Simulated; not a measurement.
# MoSe2 (model structure): what the settings do to the optical spectrum, part 2 of 2

Settings are changed, step by step, from a base run on MoSe2 (model structure). The structure is a model built here, which may or may not match a known phase.

DFT, PBE, plane-wave PAW, default files, scalar-relativistic, independent-particle optical response without local fields.

So far. Step 4 (Sum at the mesh points, 16×16×1): The static polarisability stays at 8.47 Å and the least direct gap goes from 1.45 to 1.53 eV, in 45 % of the base run's time. Step 5 (Open boundary along the normal): The static polarisability stays at 8.47 Å, the least direct gap stays at 1.45 eV, the onset stays at 1.45 eV and the strongest peak stays at 2.37 eV, at 1.8 times the base run's time.

### Step 7. Functional PBEsol

The cell stays as it is, so only the potential changes with the functional.

This step: DFT, PBEsol, plane-wave PAW, default files, scalar-relativistic, independent-particle optical response without local fields.

The input, input.yaml:

```yaml
crystal:
  lattice:
    - [3.3198478681, 0.0, 0.0]
    - [1.659923934, 2.8750725904, 0.0]
    - [0.0, 0.0, 18.34]
  atoms:
    - { symbol: Mo, position: [0.6666666667, 0.6666666667, 0.5000006792] }
    - { symbol: Se, position: [0.0, 0.0, 0.4090009577] }
    - { symbol: Se, position: [0.0, 0.0, 0.5909990423] }
kpoints:
  mp_grid: { grid: [9, 9, 1] }
scf:
  occupations: { method: fixed }
hamiltonian:
  xc: pbesol
  pseudopotentials: { kind: paw }
output:
  optics:
    e_range: [0, 10]
    de: 0.05
    sigma: 0.05
    nscf_kmesh: { grid: [18, 18, 1] }
    bands: { spectra_wanted_up_to: 10 }
```

On the command line:

```
> dft run input.yaml --threads 4 --pin off --max-ram 8192MiB --backend cpu --events-out ev --progress --plain --runs-dir out
```

Numbers of over 12 decimals in the logs are rounded to 6 here.

The program printed:

```text
[...]
Crystal: 3 atoms, lattice volume = 175.052 Å³
Basis set: ecut = 420 eV, 3457 PW (Γ)
Bands: 28, of which v1, the nominal top of the filled ones, is band 23 counted from 1 (22 counted from 0)
[...]
k-points: 12 of 81 (time reversal used)
[...]
SCF 1 converged in 10 iterations: F = -15747.964172 eV  dr2 = 8.58e-13
[...]
SCF converged after 10 iterations
Free energy (F): -15747.964172 eV
[...]
Fermi energy:    0.606029 eV
[...]
(head of the table of spectra)
# eps_inf(xx yy zz) = 6.835544 6.835544 3.910292
# eps_inf_bands = all
# eps_inf_summed_bands(xx yy zz) = 6.782202 6.782202 3.863997
# eps_inf_completed(xx yy zz) = 6.835544 6.835544 3.910292
# k_sum = mesh_cells
# eps2_relative_error = 0.0017
# eps_inf_relative_error = 0.0039
# f_sum_n_eff(xx yy zz) = 20.357226 20.357226 20.801318 of n_electrons = 46.000000
# f_sum_n_eff_momentum_only(xx yy zz) = 18.658625 18.658625 18.951048
# n_bands = 45
# n_bands_set_by = photon_energy
# valid_up_to_ev = 13.210418
# evaluated_top_ev = 77.600000
# all_electron_strengths = true
# band_completion = completed
# lanczos_steps = 10
# wanted_up_to_ev = 10.000000
# change_inside_cells = 0.0013 (estimated)
```

The job ended after 30 s (4 threads of Arm Neoverse V2, shared host; peak memory 1.1 GiB).

Read-outs, printed or worked out from the files:

- static polarisability along x: 8.517 Å
- onset (0.5 % absorbance, or the direct gap if higher): 1.451 eV
- strongest absorbance peak: 3.010 eV
- peak absorbance: 26.87 %
- least direct gap on the mesh: 1.451 eV
- bands summed: 45
- spectra valid up to: 13.21 eV
- program's estimate of the k-sum error in Im epsilon: 0.17 %
- electrons in the f-sum: 20.36

The absorbance of the free sheet has structure finer than the step of the table below, so its rows give means over 0.25 eV, whole bins alone (the curve runs from 0 to 10 eV). Peaks (eV: height): base run 2.350: 25.2, 3.000: 24.2, 3.900: 23.0, 4.650: 18.2, 5.850: 19.0, 8.000: 9.06, 9.750: 18.2; functional PBEsol 2.350: 25.5, 3.000: 26.7, 3.900: 23.1, 4.650: 18.6, 5.900: 19.1, 7.950: 9.96, 9.700: 17.8.

The runs together. The absorbance of the free sheet by photon energy; means over each step:

| photon energy (eV) | base run (%) | functional PBEsol (%) |
| --- | --- | --- |
| 1.00 | 0 | 0 |
| 1.25 | 0.0213 | 0.0185 |
| 1.50 | 3.22 | 3.17 |
| 1.75 | 4.66 | 4.63 |
| 2.00 | 5.73 | 5.64 |
| 2.25 | 14.6 | 14.6 |
| 2.50 | 20.0 | 20.1 |
| 2.75 | 11.0 | 10.9 |
| 3.00 | 20.1 | 20.9 |
| 3.25 | 20.1 | 20.2 |
| 3.50 | 14.9 | 14.7 |
| 3.75 | 16.0 | 16.1 |
| 4.00 | 19.6 | 19.6 |
| 4.25 | 14.9 | 15.0 |
| 4.50 | 14.9 | 15.2 |
| 4.75 | 15.8 | 15.4 |
| 5.00 | 13.7 | 13.6 |
| 5.25 | 13.7 | 13.6 |
| 5.50 | 15.3 | 15.4 |
| 5.75 | 17.6 | 17.5 |
| 6.00 | 12.7 | 13.5 |
| 6.25 | 9.65 | 9.71 |
| 6.50 | 5.52 | 5.36 |
| 6.75 | 7.85 | 7.67 |
| 7.00 | 7.29 | 7.38 |
| 7.25 | 6.16 | 6.36 |
| 7.50 | 3.39 | 3.82 |
| 7.75 | 6.59 | 6.80 |
| 8.00 | 8.12 | 8.97 |
| 8.25 | 6.08 | 6.71 |
| 8.50 | 6.98 | 7.06 |
| 8.75 | 7.80 | 7.88 |
| 9.00 | 8.65 | 8.76 |
| 9.25 | 11.0 | 11.4 |
| 9.50 | 15.1 | 15.4 |
| 9.75 | 17.3 | 16.8 |

The static polarisability goes from 8.47 to 8.52 Å, the least direct gap stays at 1.45 eV, the onset stays at 1.45 eV and the strongest peak goes from 2.37 to 3.01 eV, at about the same cost.

### Step 8. Coarser mesh, 6×6×1

A change of the response mesh tests the sum over the zone.

This step: DFT, PBE, plane-wave PAW, default files, scalar-relativistic, independent-particle optical response without local fields.

input.yaml: that of step 7 with these lines changed.

```diff
@@ -14,3 +14,3 @@
 hamiltonian:
-  xc: pbesol
+  xc: pbe
   pseudopotentials: { kind: paw }
@@ -21,3 +21,3 @@
     sigma: 0.05
-    nscf_kmesh: { grid: [18, 18, 1] }
+    nscf_kmesh: { grid: [6, 6, 1] }
     bands: { spectra_wanted_up_to: 10 }
```

The program printed:

```text
[...]
Crystal: 3 atoms, lattice volume = 175.052 Å³
Basis set: ecut = 420 eV, 3457 PW (Γ)
Bands: 28, of which v1, the nominal top of the filled ones, is band 23 counted from 1 (22 counted from 0)
[...]
k-points: 12 of 81 (time reversal used)
[...]
SCF 1 converged in 10 iterations: F = -15896.226686 eV  dr2 = 1.17e-12
[...]
SCF converged after 10 iterations
Free energy (F): -15896.226686 eV
[...]
Fermi energy:    0.689273 eV
[...]
(head of the table of spectra)
# eps_inf(xx yy zz) = 6.804804 6.804804 3.909067
# eps_inf_bands = all
# eps_inf_summed_bands(xx yy zz) = 6.748748 6.748748 3.861706
# eps_inf_completed(xx yy zz) = 6.804804 6.804804 3.909067
# k_sum = mesh_cells
# eps2_relative_error = 0.0044
# eps_inf_relative_error = 0.0042
# f_sum_n_eff(xx yy zz) = 20.319014 20.319014 20.761394 of n_electrons = 46.000000
# f_sum_n_eff_momentum_only(xx yy zz) = 18.605871 18.605871 18.909228
# n_bands = 45
# n_bands_set_by = photon_energy
# valid_up_to_ev = 13.179309
# evaluated_top_ev = 77.700000
# all_electron_strengths = true
# band_completion = completed
# lanczos_steps = 17
# wanted_up_to_ev = 10.000000
# change_inside_cells = 0.0049 (estimated)
```

It took 10 s on 4 threads; peak memory 0.78 GiB.

Read-outs, printed or worked out from the files:

| Quantity | Value |
| --- | --- |
| static polarisability along x | 8.472 Å |
| onset (0.5 % absorbance, or the direct gap if higher) | 1.449 eV |
| strongest absorbance peak | 2.367 eV |
| peak absorbance | 25.63 % |
| least direct gap on the mesh | 1.449 eV |
| spectra valid up to | 13.18 eV |
| program's estimate of the k-sum error in Im epsilon | 0.44 % |
| electrons in the f-sum | 20.32 |

The runs together. Table of absorbance of the free sheet by photon energy; read off at these points:

| photon energy (eV) | base run (%) | coarser mesh, 6×6×1 (%) |
| --- | --- | --- |
| 1.250 | 0 | 0 |
| 1.500 | 4.29 | 4.29 |
| 1.750 | 4.62 | 4.64 |
| 2.000 | 5.56 | 5.57 |
| 2.250 | 12.0 | 11.9 |
| 2.350 | 25.2 | 25.2 |
| 2.500 | 22.3 | 22.3 |
| 2.750 | 11.1 | 11.1 |
| 3.000 | 24.2 | 24.3 |
| 3.250 | 21.0 | 21.1 |
| 3.500 | 14.4 | 14.3 |
| 3.750 | 14.0 | 14.0 |
| 3.900 | 23.0 | 23.1 |
| 4.000 | 19.7 | 19.6 |
| 4.250 | 14.7 | 14.8 |
| 4.500 | 14.5 | 14.4 |
| 4.750 | 15.2 | 15.1 |
| 5.000 | 15.2 | 15.2 |
| 5.250 | 13.3 | 13.2 |
| 5.500 | 14.0 | 14.0 |
| 5.750 | 16.9 | 16.8 |
| 5.850 | 19.0 | 19.0 |
| 6.000 | 11.5 | 11.5 |
| 6.250 | 11.1 | 11.1 |
| 6.500 | 4.59 | 4.55 |
| 6.750 | 8.19 | 8.19 |
| 7.000 | 7.06 | 7.07 |
| 7.250 | 6.20 | 6.20 |
| 7.500 | 3.25 | - |
| 7.750 | 7.45 | - |
| 8.000 | 9.06 | - |
| 8.250 | 6.19 | - |
| 8.500 | 7.34 | - |
| 8.750 | 7.60 | - |
| 9.000 | 8.77 | - |
| 9.250 | 11.1 | - |
| 9.500 | 16.3 | - |
| 9.750 | 18.2 | - |
| 10.000 | 16.5 | - |

The static polarisability stays at 8.47 Å, the least direct gap stays at 1.45 eV, the onset stays at 1.45 eV and the strongest peak stays at 2.37 eV, in 32 % of the base run's time.

### Step 9. Runs side by side

Missteps, static runs and runs along another axis are left out of this table.

Times are for 4 threads of Arm Neoverse V2, shared host. Results by setting:

| no. | run | least direct gap on the mesh (eV) | static polarisability along x (Å) | time | memory (GiB) |
| --- | --- | --- | --- | --- | --- |
| 1 | spectrum | 1.449 | 8.470 | 32 s | 1.1 |
| 2 | sum at the mesh points, 16×16×1 (k not converged) | 1.532 | 8.470 | 15 s | 0.64 |
| 3 | open boundary along the normal | 1.449 | 8.470 | 59 s | 1.3 |
| 4 | functional PBEsol | 1.451 | 8.517 | 30 s | 1.1 |
| 5 | coarser mesh, 6×6×1 | 1.449 | 8.472 | 10 s | 0.78 |

### Step 10. Outcome

| Property | Result |
| --- | --- |
| static polarisability along x | 8.47 Å |
| onset (0.5 % absorbance, or the direct gap if higher) | 1.45 eV |
| strongest absorbance peak | 2.37 eV |
| peak absorbance | 25.6 % |

What this shows: The static polarisability changes by under 1 % in “functional PBEsol”, “coarser mesh, 6×6×1”, “sum at the mesh points, 16×16×1” and “open boundary along the normal”. Lines 0.05 eV wide carry a tail of absorption under the direct gap, past the threshold already at 1.40 eV. Across the runs of step 9 the least direct gap on the mesh runs from 1.45 eV (spectrum) to 1.53 eV (sum at the mesh points, 16×16×1 (k not converged)), while the wall time spans a factor of 5.7. Excitons and phonon-assisted transitions are missing, and so are local fields; PBE gaps are as a rule too small, which pulls the onset down and the polarisability up. In the base run ε includes the program's bounded estimate of what the bands above those summed add. In the base run the cell is 18.3 Å high, and the in-plane polarisability is (ε − 1) times that height over 4π; a run in another cell uses its own height.

[Logs are printed without paths, hosts, clocks, repeated set-up lines and the standing remarks that a program may print on its own settings, such as how far it seeks lower states.]

[Hosts, paths, dates, database ids (printed as entryN), source tags and the programs' standing remarks are cut or masked in the printed files.]
